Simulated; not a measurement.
# Ti3AlN (Pm-3m): a soft mode frozen in, part 3 of 3

Aim: this structure of Ti3AlN (Pm-3m) is to be tested for unstable modes, and one is followed downhill.

DFT PBEsol, scalar-relativistic, plane waves, PAW; PAW set soft_1.

So far. Step 5 (Energy along the mode, all amplitudes (two of the runs …): The lowest of the steps tried is at 0.22 Å, 8.25 meV/atom below the parent; the bottom of the well need not coincide with a step. Step 7 (The new phase in its own primitive cell): The largest force component left is 0.27 meV/Å and the pressure is -0.001 GPa, within the tolerances set. The cell now holds 13.60 Å³/atom. The relaxed cell has a = 5.724, c = 4.149 Å (conventional setting).

## (8) Modes of the new phase, k-mesh 6×6×8

A relaxed structure may still be a saddle point, so its zone-centre modes are computed. No field response is asked, since the mesh shows no gap.

Input file input.yaml:

```yaml
crystal:
  lattice:
    - [5.7243137159, 0.0, 0.0]
    - [0.0, 5.7243137159, 0.0]
    - [0.0, 0.0, 4.1489621829]
  atoms:
    - { symbol: Ti, position: [0.2212813007, 0.2787186993, 0.5] }
    - { symbol: Ti, position: [0.7787186993, 0.7212813007, 0.5] }
    - { symbol: Ti, position: [0.7212813007, 0.2212813007, 0.5] }
    - { symbol: Ti, position: [0.2787186993, 0.7787186993, 0.5] }
    - { symbol: Ti, position: [0.0, 0.0, 0.0] }
    - { symbol: Ti, position: [0.5, 0.5, 0.0] }
    - { symbol: Al, position: [0.0, 0.5, 0.0] }
    - { symbol: Al, position: [0.5, 0.0, 0.0] }
    - { symbol: "N", position: [0.0, 0.0, 0.5] }
    - { symbol: "N", position: [0.5, 0.5, 0.5] }
kpoints:
  mp_grid: { grid: [6, 6, 8] }
hamiltonian:
  xc: pbesol
  pseudopotentials: { kind: paw, paw: { folder: soft_1 }, xc_functional: pbe }
scf:
  occupations: { method: methfessel_paxton, width: 0.2 }
output:
  eigenvalues: true
phonons:
  method: dfpt
```

Command:

```bash
$ dft run input.yaml --threads 4 --pin off --max-ram 10240MiB --backend cpu --events-out ev --progress --plain --runs-dir out
```

Numbers of over 12 decimals in the logs are rounded to 6 here.

The log of the run:

```text
zone centre: on kpoints.mp_grid the ground state, and the responses unless they are solved on pairs of k-points, stand on 100 of the mesh's 288 k-points, reduced under 2 symmetry operations, with k and −k counted as one. Each operation leaves every solved displacement unchanged or reverses it
[...]
Crystal: 10 atoms, lattice volume = 135.952 Å³
Basis set: ecut = 420 eV, 2665 PW (Γ), exchange–correlation on 80×80×60 points (8 copies of the dense FFT grid, shifted against one another)
Bands: 54, of which v1, the nominal top of the filled ones, is band 44 counted from 1 (43 counted from 0)
Symmetry: 16 space group operations
k-points: 100 of 288 (irreducible under 2 space group operations, time reversal used)
[...]
SCF iter   1: F=—  HF=-16660.654410 eV  |F-HF|=—  |Δ(HF+E_count)|=         —  Δρ=4.10e-2  dr2=2.51e0  ethr=3.10e-3  ⟨swp⟩=5.2  Hψ=18065  notcnv=0
[...]
SCF iter  12: F=-16659.964150 eV  HF=-16659.964150 eV  |F-HF|=0.00e0  |Δ(HF+E_count)|=  3.64e-12  S|Δr|=    0.00e0  Δρ=2.72e-8  dr2=1.45e-12  ethr=1.00e-12  ⟨swp⟩=9.4  Hψ=22536  notcnv=0
SCF 1 converged in 12 iterations: F = -16659.964150 eV  dr2 = 1.45e-12
[...]
DFPT response loops at Γ: preconditioner auto → Kerker (q_TF=auto, 2.538 Å⁻¹) (partly filled bands, converged f_vac=0.000); β = 1.00, the filter's whole step (`scf.mixing.beta` (0.50) is not read by the response loops under this deck's `scf.mixing.preconditioner`; to damp them name `kerker` or `kerker_dos`, under which they read `scf.mixing.beta`, and type it under 1.00, their step now; both keys bind the ground state too); Broyden in place of MSR1
SCF converged after 12 iterations
[...]
Free energy (F): -16659.964150 eV
[...]
Internal energy: -16659.974428 eV  (E = F + TS)
E sigma→0 (E₀):  -16659.966720 eV
Entropy (-TS):   0.010278 eV (1.028 meV/atom)
Fermi energy:    13.328870 eV
[...]
--- Band table (eV; the first three rows and the last of 100) ---
  k-point 0: bands = [... 40 lower, 11.5015, 11.7961, 13.2285, 13.2285, 13.3748, 13.3748, 14.1941, 14.3333, ... 6 higher]
  k-point 1: bands = [... 40 lower, 11.5702, 11.8520, 13.2874, 13.2874, 13.4104, 13.4104, 13.9622, 14.0046, ... 6 higher]
  k-point 2: bands = [... 40 lower, 11.8661, 12.0040, 13.3629, 13.3629, 13.4733, 13.4733, 13.5406, 13.6969, ... 6 higher]
  k-point 99: bands = [... 40 lower, 12.8372, 12.8372, 13.3537, 13.3537, 13.4452, 13.4452, 13.6257, 13.6257, ... 6 higher]
--- Phonons (Γ-DFPT): 8 representative perturbations + reference, on 100 of 288 k-points (Σ response iterations 25) ---
  k mesh reduced under 2 symmetry operations, with k and −k counted as one. Each operation leaves every solved displacement unchanged or reverses it
  ASR residual: 6.927e-5 → 0.000e0 eV/Å²; symmetrization residual: 1.665e-5 eV/Å²
  ASR residual per site (eV/Å²): 1.95e-5 1.95e-5 1.95e-5 1.95e-5 6.93e-5 6.93e-5 4.25e-5 4.25e-5 4.64e-5 4.64e-5
  Γ frequencies (cm⁻¹): 0.00 0.00 0.00 113.82 113.82 135.97 172.56 209.31 209.31 215.14 215.14 223.17 231.53 238.12 238.12 243.98 260.55 278.03 278.03 296.87 321.05 323.71 323.71 381.68 604.80 604.80 614.29 637.11 653.84 653.84
  non-analytic LO–TO correction: not included (Born effective charges unavailable; polar crystals: no LO–TO splitting at Γ)
```

The job ended after 4 min (4 threads of Arm Neoverse V1, shared host; peak memory 2.8 GiB; 16 min of CPU time).

This step gave:

* sum-rule residual before enforcement: 6.93e-5 eV/Å²
* point group: 4/mmm
* highest optical mode at the zone centre (no LO-TO term): 653.8 cm⁻¹
* lowest optical zone-centre mode: 113.8 cm⁻¹

Patterns of degenerate modes are one choice out of their space. The modes at Γ (shares of kinetic energy by element, %):

```
mode  frequency (cm⁻¹)  symmetry  Ti %  Al %  N %
   1               0.0  acoustic    78    15    8
   2               0.0  acoustic    78    15    8
   3               0.0  acoustic    78    15    8
   4             113.8        Eu    77    22    1
   5             113.8        Eu    77    22    1
   6             136.0       A1g   100     0    0
   7             172.6       A1u    77     0   23
   8             209.3        Eg   100     0    0
   9             209.3        Eg   100     0    0
  10             215.1        Eu    81     3   16
  11             215.1        Eu    81     3   16
  12             223.2       B1u    55    45    0
  13             231.5       B2g   100     0    0
  14             238.1        Eu    52    46    2
  15             238.1        Eu    52    46    2
  16             244.0       A2u    79     3   18
  17             260.6       B1g   100     0    0
  18             278.0        Eu    71    27    2
  19             278.0        Eu    71    27    2
  20             296.9       A2u    18    82    0
  21             321.1       B1u    45    55    0
  22             323.7        Eu    15    85    0
  23             323.7        Eu    15    85    0
  24             381.7       A2g   100     0    0
  25             604.8        Eu     2     1   98
  26             604.8        Eu     2     1   98
  27             614.3       A1u    23     0   77
  28             637.1       A2u    25     0   75
  29             653.8        Eu    26     1   73
  30             653.8        Eu    26     1   73
```

Displacements in mode 5 (113.8 cm⁻¹), the largest set to 1:
```
Ti1  0.00 -0.21  0.00
Ti2  0.00 -0.21  0.00
Ti3  0.13  0.24  0.00
Ti4  0.13  0.24  0.00
Ti5  0.40 -0.93  0.00
Ti6 -0.17  1.00  0.00
Al7 -0.50 -0.75  0.00
Al8 -0.11  0.58  0.00
N9  -0.23 -0.12  0.00
N10 -0.26 -0.03  0.00
```

Displacements in mode 6 (136.0 cm⁻¹), the largest set to 1:
```
Ti1  1.00 -1.00  0.00
Ti2 -1.00  1.00  0.00
Ti3  1.00  1.00  0.00
Ti4 -1.00 -1.00  0.00
Ti5  0.00  0.00  0.00
Ti6  0.00  0.00  0.00
Al7  0.00  0.00  0.00
Al8  0.00  0.00  0.00
N9   0.00  0.00  0.00
N10  0.00  0.00  0.00
```

Before it was imposed, the acoustic sum rule was missed by 6.9e-5 eV/Å². Small misses are needed for a sound result but don't prove that mesh and cutoff are converged. The lowest optical mode is real, 114 cm⁻¹.

## (9) The phases reached

The phases reached along the modes that were followed are set side by side.

Energies are those of the first relaxation, on the mesh of the frozen mode; space group, volume and gap are those of the last relaxation. Phases, by row:

```
                mode frozen in  space group  energy from parent (meV/atom)  volume (Å³/atom)  gap on mesh (eV)  lowest zone-centre optical mode (cm⁻¹)  largest shift (Å)
                        parent        Pm-3m                              0             13.63                 0                                       –                  –
q = (0, -0.5, -0.5), 108i cm⁻¹       P4/mbm                          -9.44              13.6                 0                                   113.8              0.233
```

## (10) Summary of results

| Item | Value |
| --- | --- |
| unstable mode of the parent | q = (0, -0.5, -0.5), 108i cm⁻¹ |
| depth at the lowest point sampled | 8.25 meV/atom |
| largest atomic shift at that point | 0.22 Å |
| space group reached (within 0.01 Å) | P4/mbm |
| energy gained over the parent (first relaxation, on the mesh of the frozen mode) | 9.44 meV/atom |
| volume per atom, phase reached | 13.6 Å³ |
| lowest optical zone-centre mode, phase reached | 114 cm⁻¹ |
| highest optical mode at the zone centre (no LO-TO term), phase reached | 654 cm⁻¹ |

What this shows: Along this mode the structure falls into P4/mbm, 9.44 meV/atom below the parent. At the parent's cell the well is 8.246 meV/atom deep on the steps tried, with its lowest point at a shift of 0.22 Å. Relaxing atoms and cell changes the gain by +1.19 meV/atom against the lowest step (energies at zero smearing). The new phase has no imaginary mode at the zone centre of its cell; other wavevectors were not checked. Each path keeps the symmetry of its pattern, so a lower phase may lie along a pattern not tried. With no gap, or one that is small against the smearing, the frequencies hang on the k mesh and the smearing, most of all near Kohn anomalies. The PAW files were made for PBE and serve the other functionals too.

[Logs are printed without paths, hosts, clocks, repeated set-up lines and the standing remarks that a program may print on its own settings, such as how far it seeks lower states.]

[Hosts, paths, dates, database ids (printed as entryN), source tags and the programs' standing remarks are cut or masked in the printed files.]
